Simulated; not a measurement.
# SiC (F-43m): H_i (bond centre, by C), q = 0

Aim: the structure, spin and electronic states of H_i (bond centre, by C) in SiC (F-43m) with charge 0. The model is a cell of 54 host atoms with 1 H put in.

Program: an electronic-structure code. Level of theory: plane-wave PAW DFT, r2SCAN; relaxation and single points of a defect supercell. Results are calculated unless marked as measured.

### 1. The structure

The cell holds 55 atoms: 27 Si, 27 C and 1 H. Its edges and angles: a = 9.242 Å, b = 9.242 Å, c = 9.242 Å, α = 60.0°, β = 60.0°, γ = 60.0°. It derives from SiC (space group F-43m). Nearest the centre at fractional (0.375, 0.375, 0.542): H55 at 0.00 Å, Si29 at 0.94 Å, C28 at 0.94 Å, C30 at 2.37 Å, C24 at 2.37 Å, C12 at 2.37 Å, Si33 at 2.37 Å, Si45 at 2.37 Å.

Known beforehand: the electronic dielectric constant, 7.06, and the static one, 10.43, computed on the host (DFPT, PBEsol, on the r2SCAN cell), and a cell off the functional's own equilibrium shifts the ionic part.

The cell's shortest repeat is 9.2 Å.

The total moment is held at 1 μB.

### 2. Relaxing the atoms, r2SCAN

Random displacements of about 0.05 Å break the site symmetry at the start, so that the relaxation can reach a distorted minimum if there is one. Forces are taken on a 2×2×2 shifted mesh. The electron count is odd, so at least one spin is unpaired; this run locks the moment at 1 μB.

The input, q0_M1.relax/input.yaml:

```yaml
crystal:
  lattice:
    - [0.0, 6.53488873, 6.53488873]
    - [6.53488873, 0.0, 6.53488873]
    - [6.53488873, 6.53488873, 0.0]
  atoms:
    - { symbol: Si, position: [0.0, 0.0, 0.0] }
    - { symbol: C, position: [0.08333333, 0.08333333, 0.08333333] }
    - { symbol: Si, position: [0.0, 0.0, 0.33333333] }
    - { symbol: C, position: [0.08333333, 0.08333333, 0.41666667] }
    - { symbol: Si, position: [0.0, 0.0, 0.66666667] }
    - { symbol: C, position: [0.08333333, 0.08333333, 0.75] }
    - { symbol: Si, position: [0.0, 0.33333333, 0.0] }
    - { symbol: C, position: [0.08333333, 0.41666667, 0.08333333] }
    - { symbol: Si, position: [0.0, 0.33333333, 0.33333333] }
    - { symbol: C, position: [0.08333333, 0.41666667, 0.41666667] }
    - { symbol: Si, position: [0.0, 0.33333333, 0.66666667] }
    - { symbol: C, position: [0.08333333, 0.41666667, 0.75] }
    - { symbol: Si, position: [0.0, 0.66666667, 0.0] }
    - { symbol: C, position: [0.08333333, 0.75, 0.08333333] }
    - { symbol: Si, position: [0.0, 0.66666667, 0.33333333] }
    - { symbol: C, position: [0.08333333, 0.75, 0.41666667] }
    - { symbol: Si, position: [0.0, 0.66666667, 0.66666667] }
    - { symbol: C, position: [0.08333333, 0.75, 0.75] }
    - { symbol: Si, position: [0.33333333, 0.0, 0.0] }
    - { symbol: C, position: [0.41666667, 0.08333333, 0.08333333] }
    - { symbol: Si, position: [0.33333333, 0.0, 0.33333333] }
    - { symbol: C, position: [0.41666667, 0.08333333, 0.41666667] }
    - { symbol: Si, position: [0.33333333, 0.0, 0.66666667] }
    - { symbol: C, position: [0.41666667, 0.08333333, 0.75] }
    - { symbol: Si, position: [0.33333333, 0.33333333, 0.0] }
    - { symbol: C, position: [0.41666667, 0.41666667, 0.08333333] }
    - { symbol: Si, position: [0.33333333, 0.33333333, 0.33333333] }
    - { symbol: C, position: [0.41666667, 0.41666667, 0.41666667] }
    - { symbol: Si, position: [0.33333333, 0.33333333, 0.66666667] }
    - { symbol: C, position: [0.41666667, 0.41666667, 0.75] }
    - { symbol: Si, position: [0.33333333, 0.66666667, 0.0] }
    - { symbol: C, position: [0.41666667, 0.75, 0.08333333] }
    - { symbol: Si, position: [0.33333333, 0.66666667, 0.33333333] }
    - { symbol: C, position: [0.41666667, 0.75, 0.41666667] }
    - { symbol: Si, position: [0.33333333, 0.66666667, 0.66666667] }
    - { symbol: C, position: [0.41666667, 0.75, 0.75] }
    - { symbol: Si, position: [0.66666667, 0.0, 0.0] }
    - { symbol: C, position: [0.75, 0.08333333, 0.08333333] }
    - { symbol: Si, position: [0.66666667, 0.0, 0.33333333] }
    - { symbol: C, position: [0.75, 0.08333333, 0.41666667] }
    - { symbol: Si, position: [0.66666667, 0.0, 0.66666667] }
    - { symbol: C, position: [0.75, 0.08333333, 0.75] }
    - { symbol: Si, position: [0.66666667, 0.33333333, 0.0] }
    - { symbol: C, position: [0.75, 0.41666667, 0.08333333] }
    - { symbol: Si, position: [0.66666667, 0.33333333, 0.33333333] }
    - { symbol: C, position: [0.75, 0.41666667, 0.41666667] }
    - { symbol: Si, position: [0.66666667, 0.33333333, 0.66666667] }
    - { symbol: C, position: [0.75, 0.41666667, 0.75] }
    - { symbol: Si, position: [0.66666667, 0.66666667, 0.0] }
    - { symbol: C, position: [0.75, 0.75, 0.08333333] }
    - { symbol: Si, position: [0.66666667, 0.66666667, 0.33333333] }
    - { symbol: C, position: [0.75, 0.75, 0.41666667] }
    - { symbol: Si, position: [0.66666667, 0.66666667, 0.66666667] }
    - { symbol: C, position: [0.75, 0.75, 0.75] }
    - { symbol: H, position: [0.375, 0.375, 0.541667] }
  host:
    repeats: [3, 3, 3]
    atoms:
      - { symbol: Si, position: [0.0, 0.0, 0.0] }
      - { symbol: C, position: [0.25, 0.25, 0.25] }
basis:
  ecutwfc: 500
  xc_grid: 2
hamiltonian:
  xc: r2scan
  pseudopotentials: { kind: paw, paw: { folder: soft_1 } }
kpoints:
  mp_grid: { grid: [2, 2, 2], shift: [0.5, 0.5, 0.5] }
magnetization:
  spin_polarized: true
  initial_magnetization: 1
  spin_locking: { lock_magnetization: hard }
scf:
  occupations: { method: fixed }
  max_iter: 60
output:
  forces: true
  charged_corrections:
    epsilon: 7.06
    static_epsilon: 10.43
    defect_position: [0.375, 0.375, 0.541667]
relax:
  f_tol: 0.02
  max_steps: 80
  random_displacement: { amplitude: 0.05, seed: 2477 }
checkpoint:
  write: "../q0_M1.relax.run"
  compress: false
  write_wavefunctions: true
  write_every: 100000
```

Launch:

```sh
$ dft run input.yaml --threads 4 --pin off --max-ram 7536MiB --backend cpu --events-out ev --progress --plain --runs-dir out
```

Numbers of over 12 decimals in the logs are rounded to 6 here.

The program printed:

```text
[... repeated set-up lines and file paths are left out, and long positions are rounded to six places ...]
Warning: This run holds its total moment fixed (magnetization.spin_locking.lock_magnetization: hard) and mixes its density by anderson or broyden (scf.mixing.algorithm, typed or taken by auto). [...]
Engine: dft, aarch64-unknown-linux-gnu
Pseudopotentials: kind: paw
Pseudopotential: Si, paw, valence charge 4, recommended cutoff 500 eV (meta_gga), soft_1/Si.paw
Pseudopotential: C, paw, valence charge 4, recommended cutoff 500 eV (meta_gga), soft_1/C.paw
Pseudopotential: H, paw, valence charge 1, recommended cutoff 500 eV (meta_gga), soft_1/H.paw
Functional definition: r2SCAN
  parameter k0 = 0.174
  parameter k1 = 0.065
  parameter a1 = 4.9479
  exchange = r2scan_x(k0 = k0, k1 = k1, a1 = a1)
  correlation = r2scan_c
Crystal: 55 atoms, lattice volume = 558.142 Å³
Basis set: ecut = 500 eV, 14163 PW (Γ), exchange–correlation on 144×144×144 points (8 copies of the dense FFT grid, shifted against one another)
Bands: 164, of which v1, the nominal top of the filled ones, is band 109 counted from 1 (108 counted from 0)
Symmetry: 1 space group operations
k-points: 4 of 8 (time reversal used)
Non-local potential: Si, projectors of the file, l = 0: 2, l = 1: 2, l = 2: 1
Non-local potential: C, projectors of the file, l = 0: 2, l = 1: 2, l = 2: 1
Non-local potential: H, projectors of the file, l = 0: 2, l = 1: 1
PAW form: soft (Blöchl's): semilocal exchange-correlation on the pseudo side does not see the compensation charge
PAW frozen core: Si, regenerated for the run's functional (the file was generated under x = pbe(κ = 0.804, μ = 0.219515), c = pbe(β = 0.066725))
PAW frozen core: C, regenerated for the run's functional (the file was generated under x = pbe(κ = 0.804, μ = 0.219515), c = pbe(β = 0.066725))
PAW one-centre angular grid: Si, 302 points (default); XC on 160 Gauss nodes
PAW one-centre angular grid: C, 302 points (default); XC on 219 of its mesh's 2255 points in the sphere
PAW one-centre angular grid: H, 302 points (default); XC on 160 Gauss nodes
Initial density: superposition of atomic densities (chi_scale 0.1, normalization cell)
Starting moments: Σ|m| = 1 μB on 55 of 55 sites
Initial wavefunctions: pseudopotential atomic-orbital guess
Functional: x = r2scan, c = r2scan; τ floored in thin density (d = 2e-4 eV/Å³)
SCF iter   1: F=—  HF=-24105.673969 eV  |F-HF|=—  |Δ(HF+E_count)|=         —  Δρ=7.37e-2 (↑7.24e-2 ↓7.37e-2)  dr2=1.46e2  dr2_τ=3.82e0  dr2_m=4.60e-3  M=1.000 μB ∫|m|=1.000 μB  β_m=1.20  ethr=3.10e-3  ⟨swp⟩=5.0  Hψ=4572  notcnv=0  defer=424
preconditioner: auto → Resta (q_TF=auto, 2.331 Å⁻¹)  ε∞=3.8  [insulator: Δε(μ)=0.133 eV  Ē_g=13.684 eV  n_scr=112 (ndim 8)  ℏωp=23.0 eV  f_vac=0.000  ε∞_Penn≈3.8]
spin=Collinear: Resta preconditioning applied to the charge; magnetization (m = ρ↑ − ρ↓) channel mixes plain (no charge-response kernel on spin).
SCF iter   2: F=—  HF=-24077.154596 eV  |F-HF|=—  |Δ(HF+E_count)|=    2.85e1  Δρ=4.30e-2 (↑4.28e-2 ↓4.30e-2)  dr2=4.80e1  dr2_τ=2.08e-1  dr2_m=8.82e-5  M=1.000 μB ∫|m|=1.019 μB  β_m=1.20  ethr=3.10e-3  ⟨swp⟩=3.0  Hψ=2316  notcnv=0  defer=421  κ⁻¹=1.0e0(r=1)
SCF iter   3: F=—  HF=-24067.954739 eV  |F-HF|=—  |Δ(HF+E_count)|=    9.20e0  Δρ=1.63e-2 (↑1.63e-2 ↓1.63e-2)  dr2=3.99e0  dr2_τ=2.08e-2  dr2_m=4.16e-5  M=1.000 μB ∫|m|=1.053 μB  β_m=1.20  ethr=3.10e-3  ⟨swp⟩=3.0  Hψ=2083  notcnv=0  defer=423  κ⁻¹=6.1e-2(r=2)
SCF iter   4: F=—  HF=-24068.301434 eV  |F-HF|=—  |Δ(HF+E_count)|=   3.47e-1  Δρ=1.06e-2 (↑1.06e-2 ↓1.06e-2)  dr2=1.41e0  dr2_τ=8.15e-3  dr2_m=1.50e-5  M=1.000 μB ∫|m|=1.049 μB  β_m=1.20  ethr=1.84e-3  ⟨swp⟩=2.8  Hψ=2251  notcnv=0  defer=425  κ⁻¹=3.6e-3(r=3)
SCF iter   5: F=—  HF=-24068.522224 eV  |F-HF|=—  |Δ(HF+E_count)|=   2.21e-1  Δρ=1.35e-3 (↑1.35e-3 ↓1.33e-3)  dr2=2.71e-2  dr2_τ=5.28e-4  dr2_m=5.07e-5  M=1.000 μB ∫|m|=1.038 μB  β_m=1.20  ethr=6.51e-4  ⟨swp⟩=2.0  Hψ=1806  notcnv=0  defer=424  κ⁻¹=5.6e-5(r=4)
SCF iter   6: F=—  HF=-24068.522682 eV  |F-HF|=—  |Δ(HF+E_count)|=   4.57e-4  Δρ=7.18e-4 (↑7.03e-4 ↓7.18e-4)  dr2=8.54e-3  dr2_τ=8.69e-5  dr2_m=1.77e-5  M=1.000 μB ∫|m|=1.042 μB  β_m=1.20  ethr=1.25e-5  ⟨swp⟩=2.0  Hψ=1802  notcnv=0  defer=428  κ⁻¹=3.8e-5(r=5)
SCF iter   7: F=—  HF=-24068.523696 eV  |F-HF|=—  |Δ(HF+E_count)|=   1.01e-3  Δρ=2.80e-4 (↑2.71e-4 ↓2.80e-4)  dr2=1.19e-3  dr2_τ=8.45e-6  dr2_m=2.01e-6  M=1.000 μB ∫|m|=1.042 μB  β_m=1.20  ethr=3.93e-6  ⟨swp⟩=2.4  Hψ=2199  notcnv=0  defer=428  κ⁻¹=3.8e-6(r=6)
SCF iter   8: F=—  HF=-24068.523887 eV  |F-HF|=—  |Δ(HF+E_count)|=   1.91e-4  Δρ=1.56e-4 (↑1.50e-4 ↓1.56e-4)  dr2=3.65e-4  dr2_τ=2.10e-6  dr2_m=2.19e-6  M=1.000 μB ∫|m|=1.041 μB  β_m=1.20  ethr=5.47e-7  ⟨swp⟩=2.5  Hψ=1670  notcnv=0  defer=428  κ⁻¹=2.3e-6(r=7)
SCF iter   9: F=—  HF=-24068.524046 eV  |F-HF|=—  |Δ(HF+E_count)|=   1.60e-4  Δρ=3.70e-5 (↑3.70e-5 ↓3.69e-5)  dr2=1.98e-5  dr2_τ=1.96e-7  dr2_m=2.49e-7  M=1.000 μB ∫|m|=1.041 μB  β_m=1.20  ethr=1.68e-7  ⟨swp⟩=2.0  Hψ=1749  notcnv=0  defer=428  κ⁻¹=1.5e-7(r=8)
SCF iter  10: F=—  HF=-24068.524049 eV  |F-HF|=—  |Δ(HF+E_count)|=   3.13e-6  Δρ=2.20e-5 (↑2.16e-5 ↓2.20e-5)  dr2=6.23e-6  dr2_τ=8.45e-8  dr2_m=5.45e-8  M=1.000 μB ∫|m|=1.041 μB  β_m=1.20  ethr=4.61e-9  ⟨swp⟩=4.0  Hψ=3948  notcnv=0  κ⁻¹=1.1e-7(r=8)
SCF iter  11: F=-24068.524049 eV  HF=-24068.524049 eV  |F-HF|=2.08e-7  |Δ(HF+E_count)|=   4.38e-7  Δρ=6.52e-6 (↑6.17e-6 ↓6.52e-6)  dr2=6.33e-7  dr2_τ=5.33e-9  dr2_m=1.49e-8  M=1.000 μB ∫|m|=1.041 μB  ethr=2.87e-9  ⟨swp⟩=4.0  Hψ=3582  notcnv=0
SCF 1 converged in 11 iterations: F = -24068.524049 eV  dr2 = 6.33e-7
  greatest PAW one-centre occupation: 0.685 electrons in one spin orbital (limit 2), on the C atom at site 27 (counted from 0), in its partial waves of l = 0
relax step   1: F+E_penalty+E_count = -24068.52404913 eV  Δ(F+E_penalty+E_count) = +0.000e0 eV  max|allowed force component| = 2.501e1 eV/Å  Δτ_max = 0.0000 Å  (11 SCF iters, dr2 threshold 1.00e-5 eV, accepted)
[... the SCF cycles and remarks between the steps are left out from here to the last step ...]
relax step   2: F+E_penalty+E_count = -24075.00898587 eV  Δ(F+E_penalty+E_count) = -6.485e0 eV  max|allowed force component| = 1.085e1 eV/Å  Δτ_max = 0.1180 Å  (8 SCF iters, dr2 threshold 1.00e-4 eV, accepted)
relax step   3: F+E_penalty+E_count = -24076.49362702 eV  Δ(F+E_penalty+E_count) = -1.485e0 eV  max|allowed force component| = 7.410e0 eV/Å  Δτ_max = 0.1524 Å  (7 SCF iters, dr2 threshold 1.00e-4 eV, accepted)
[...]
relax step   7: F+E_penalty+E_count = -24078.90447538 eV  Δ(F+E_penalty+E_count) = -6.607e-3 eV  max|allowed force component| = 4.958e-2 eV/Å  Δτ_max = 0.0285 Å  (8 SCF iters, dr2 threshold 1.77e-6 eV, accepted)
relax step   8: F+E_penalty+E_count = -24078.90494323 eV  Δ(F+E_penalty+E_count) = -4.679e-4 eV  max|allowed force component| = 2.217e-2 eV/Å  Δτ_max = 0.0408 Å  (9 SCF iters, accepted)
SCF iter   1: F=—  HF=-24078.905183 eV  |F-HF|=—  |Δ(HF+E_count)|=         —  Δρ=2.07e-4 (↑1.99e-4 ↓2.07e-4)  dr2=4.04e-4  dr2_τ=3.40e-5  dr2_m=3.39e-7  M=1.000 μB ∫|m|=1.097 μB  β_m=1.20  ethr=1.84e-6  ⟨swp⟩=5.0  Hψ=2613  notcnv=0  defer=428
SCF iter   2: F=—  HF=-24078.905236 eV  |F-HF|=—  |Δ(HF+E_count)|=   5.26e-5  Δρ=1.47e-4 (↑1.47e-4 ↓1.47e-4)  dr2=2.07e-4  dr2_τ=2.35e-6  dr2_m=8.76e-9  M=1.000 μB ∫|m|=1.097 μB  β_m=1.20  ethr=1.86e-7  ⟨swp⟩=2.0  Hψ=1814  notcnv=0  defer=428  κ⁻¹=1.0e0(r=1)
SCF iter   3: F=—  HF=-24078.905271 eV  |F-HF|=—  |Δ(HF+E_count)|=   3.53e-5  Δρ=6.02e-5 (↑6.02e-5 ↓6.02e-5)  dr2=3.34e-5  dr2_τ=3.73e-7  dr2_m=1.13e-8  M=1.000 μB ∫|m|=1.097 μB  β_m=1.20  ethr=9.53e-8  ⟨swp⟩=2.8  Hψ=1685  notcnv=0  defer=391  κ⁻¹=1.7e-1(r=2)
SCF iter   4: F=—  HF=-24078.905039 eV  |F-HF|=—  |Δ(HF+E_count)|=   2.32e-4  Δρ=1.18e-5 (↑1.18e-5 ↓1.12e-5)  dr2=2.25e-6  dr2_τ=9.94e-9  dr2_m=2.64e-9  M=1.000 μB ∫|m|=1.097 μB  β_m=1.20  ethr=1.54e-8  ⟨swp⟩=2.0  Hψ=1691  notcnv=0  defer=389  κ⁻¹=2.8e-3(r=3)
SCF iter   5: F=—  HF=-24078.905039 eV  |F-HF|=—  |Δ(HF+E_count)|=   7.25e-8  Δρ=3.53e-6 (↑3.42e-6 ↓3.53e-6)  dr2=1.68e-7  dr2_τ=1.82e-9  dr2_m=5.76e-9  M=1.000 μB ∫|m|=1.097 μB  β_m=1.20  ethr=1.04e-9  ⟨swp⟩=2.0  Hψ=1574  notcnv=0  defer=389  κ⁻¹=4.4e-4(r=4)
SCF iter   6: F=—  HF=-24078.905039 eV  |F-HF|=—  |Δ(HF+E_count)|=   4.48e-8  Δρ=2.24e-6 (↑2.11e-6 ↓2.24e-6)  dr2=6.54e-8  dr2_τ=9.59e-10  dr2_m=3.27e-10  M=1.000 μB ∫|m|=1.097 μB  β_m=1.20  ethr=4.61e-11  ⟨swp⟩=4.0  Hψ=3704  notcnv=0  κ⁻¹=2.1e-4(r=5)
SCF iter   7: F=—  HF=-24078.905039 eV  |F-HF|=—  |Δ(HF+E_count)|=   3.11e-8  Δρ=7.75e-7 (↑7.75e-7 ↓7.12e-7)  dr2=6.20e-9  dr2_τ=1.27e-10  dr2_m=2.81e-10  M=1.000 μB ∫|m|=1.097 μB  β_m=1.20  ethr=3.01e-11  ⟨swp⟩=3.1  Hψ=3067  notcnv=0  κ⁻¹=3.0e-5(r=6)
SCF iter   8: F=-24078.905039 eV  HF=-24078.905039 eV  |F-HF|=1.14e-9  |Δ(HF+E_count)|=   7.28e-9  Δρ=3.73e-7 (↑3.70e-7 ↓3.73e-7)  dr2=1.94e-9  dr2_τ=2.39e-11  dr2_m=1.35e-11  M=1.000 μB ∫|m|=1.097 μB  ethr=2.86e-12  ⟨swp⟩=3.5  Hψ=2787  notcnv=0
SCF 9 converged in 8 iterations: F = -24078.905039 eV  dr2 = 1.94e-9
relax step   9: F+E_penalty+E_count = -24078.90503899 eV  Δ(F+E_penalty+E_count) = -9.576e-5 eV  max|allowed force component| = 5.707e-3 eV/Å  Δτ_max = 0.0149 Å  (8 SCF iters, accepted)
NSCF: frozen V_eff on 4 k-points
the band table was solved once a step of the walk had ended and its energy, with any forces and stress, was formed, with the checks that follow a solve (7746 applications of the Hamiltonian). They found nothing against the state; [...]
iter 1 solved again at ethr=1.00e-12 eV; its pass at ethr=3.10e-3 eV (dr2=1.95e-9 eV) is discarded
SCF iter   1: F=—  HF=-24078.905039 eV  |F-HF|=—  |Δ(HF+E_count)|=         —  Δρ=3.74e-7 (↑3.70e-7 ↓3.74e-7)  dr2=1.95e-9  dr2_τ=2.39e-11  dr2_m=1.35e-11  M=1.000 μB ∫|m|=1.097 μB  β_m=1.20  ethr=1.00e-12  ⟨swp⟩=2.0  Hψ=4435  notcnv=0
SCF iter   2: F=-24078.905039 eV  HF=-24078.905039 eV  |F-HF|=6.80e-10  |Δ(HF+E_count)|=  6.33e-10  Δρ=2.76e-7 (↑2.76e-7 ↓2.76e-7)  dr2=1.11e-9  dr2_τ=1.24e-11  dr2_m=6.10e-13  M=1.000 μB ∫|m|=1.097 μB  ethr=1.00e-12  ⟨swp⟩=2.0  Hψ=1903  notcnv=0
SCF 10 converged in 2 iterations: F = -24078.905039 eV  dr2 = 1.11e-9
NSCF: frozen V_eff on 4 k-points
the band table was solved once a step of the walk had ended and its energy, with any forces and stress, was formed, with the checks that follow a solve (4907 applications of the Hamiltonian). They found nothing against the state; [...]
SCF converged after 2 iterations
Stability not checked: this state was not tested for a lower state beside it, because the mixer in use, unlike msr1, does not test its closes by its own steps (another_mixer; see scf.mixing.algorithm and scf.lower_state_search)
Magnetization: 1.0000 μB (109.0000 up, 108.0000 down)
Absolute magnetization: 1.1004 μB (∫|ρ↑−ρ↓|, with the PAW one-centre terms)
Spin contamination: 0.0054 ħ² per cell (⟨S²⟩ above its minimum at these occupations)
Per-site moments (μB) at R_I (Å): [(0.00196773, 0.776092), (0.00735018, 0.774567), (0.00303725, 0.774567), [... 52 left out ...]
Free energy (F): -24078.905039 eV
Harris-Foulkes:  -24078.905039 eV  (|F-HF|=6.80e-10)
Internal energy: -24078.905039 eV  (E = F + TS)
E sigma→0 (E₀):  -24078.905039 eV
Fermi energy:    11.007020 (↑ 11.007020, ↓ 9.251182) eV
--- Per-component energies (eV) ---
  E_band       = 688.351652
  E_kinetic    = 3638.645068
  E_local      = -2594.670163  (includes V_loc(G=0)·N_el)
  E_nonlocal   = 1190.853693
  E_hartree    = 879.802803
  E_xc         = -2752.148455
  E_vxc        = -3200.046099  (∫ρ·V_xc dr)
  E_paw        = -16739.530514  (= ΣΔE_a)
  E_vpaw       = -255.190381  (= ΣTr[D̂ρ^β])
  E_aug_tail   = 0.000302  (compensation charges beyond the density's cutoff)
  E_vtau       = 149.153629  (kinetic-family band-sum trace: ∫τ·v_τ [+ j·A + Jᵃ·Aᵃ] dr)
  E_ewald      = -7699.125184
  E_core_change = -2.732589  (= ΣΔE_core)
  E_smearing   = -0.000000  (= −TS)
  E_closure    = -0.000000  (closes the sum)
  Σ components = -24078.905039   (vs F -24078.905039, Δ=0.00e0)
--- Forces (eV/Å), atoms counted from 1 ---
  atom   1  Si     0.00122456     0.00130220     0.00150341
  atom   2  C     -0.00090800    -0.00095159    -0.00157844
  [... 9 atoms left out ...]
  atom  12  C      0.00201419    -0.00059036    -0.00270399
  [... 11 atoms left out ...]
  atom  24  C     -0.00066584     0.00035766    -0.00443949
  [... 2 atoms left out ...]
  atom  27  Si    -0.00428359    -0.00325471    -0.00297481
  atom  28  C      0.00110522    -0.00088180    -0.00038314
  atom  29  Si     0.00120114     0.00395695    -0.00245970
  atom  30  C      0.00316099     0.00062477     0.00052423
  [... 2 atoms left out ...]
  atom  33  Si     0.00200719    -0.00400052     0.00561246
  [... 11 atoms left out ...]
  atom  45  Si    -0.00295557     0.00337704     0.00328937
  [... 1 atom left out ...]
  atom  47  Si     0.00044364     0.00021558    -0.00035140
  [... 7 atoms left out ...]
  atom  55  H      0.00016097    -0.00155869     0.00224208
  max |Σ_I F_I| component: 5.73e-3 eV/Å
--- Band table (eV; the first three rows and the last of 8) ---
  k-point 0 ↑: bands = ["-6.7838", "-5.6961", "-5.1231", "-5.0035", [... 156 left out ...] "18.2705", "18.3733", "18.3935", "18.4436"]
  k-point 1 ↑: bands = ["-6.4215", "-6.0584", "-5.6801", "-5.3417", [... 156 left out ...] "18.0523", "18.1128", "18.2441", "18.2863"]
  [... further k-points left out ...]
--- Relaxed structure (9 steps of the walk, 9 accepted, 0 SCFs on fresh bases) ---
  F+E_penalty+E_count = -24078.90503899 eV   max|allowed force component| = 5.707e-3 eV/Å
  atoms:
    - { symbol: Si, position: [0.000449, -0.000310, -0.000119] }
    - { symbol: C, position: [0.082544, 0.081653, 0.085146] }
    [... 9 atoms left out ...]
    - { symbol: C, position: [0.077363, 0.418965, 0.751910] }
    [... 11 atoms left out ...]
    - { symbol: C, position: [0.418956, 0.076756, 0.753070] }
    [... 2 atoms left out ...]
    - { symbol: Si, position: [0.334775, 0.333630, 0.324229] }
    - { symbol: C, position: [0.429661, 0.426633, 0.381579] }
    - { symbol: Si, position: [0.306955, 0.307919, 0.745550] }
    - { symbol: C, position: [0.419420, 0.418878, 0.751728] }
    [... 2 atoms left out ...]
    - { symbol: Si, position: [0.334005, 0.671451, 0.327963] }
    [... 11 atoms left out ...]
    - { symbol: Si, position: [0.674735, 0.333622, 0.324305] }
    [... 1 atom left out ...]
    - { symbol: Si, position: [0.668283, 0.333048, 0.664749] }
    [... 7 atoms left out ...]
    - { symbol: H, position: [0.391406, 0.360455, 0.523431] }
```

The job ended after 7.6 min (4 threads of Arm Neoverse V2, shared host; peak memory 3.3 GiB).

(Continued in part 2 of 2.)

[Logs are printed without paths, hosts, clocks, repeated set-up lines and the standing remarks that a program may print on its own settings, such as how far it seeks lower states.]

[Hosts, paths, dates, database ids (printed as entryN), source tags and the programs' standing remarks are cut or masked in the printed files.]

[A defect's name tells the site on which it was built; relaxed atoms can leave that site.]

[For some hosts the program warned that the k-mesh of the response run may be too coarse for force constants and the static dielectric constant; such warnings are not shown here.]
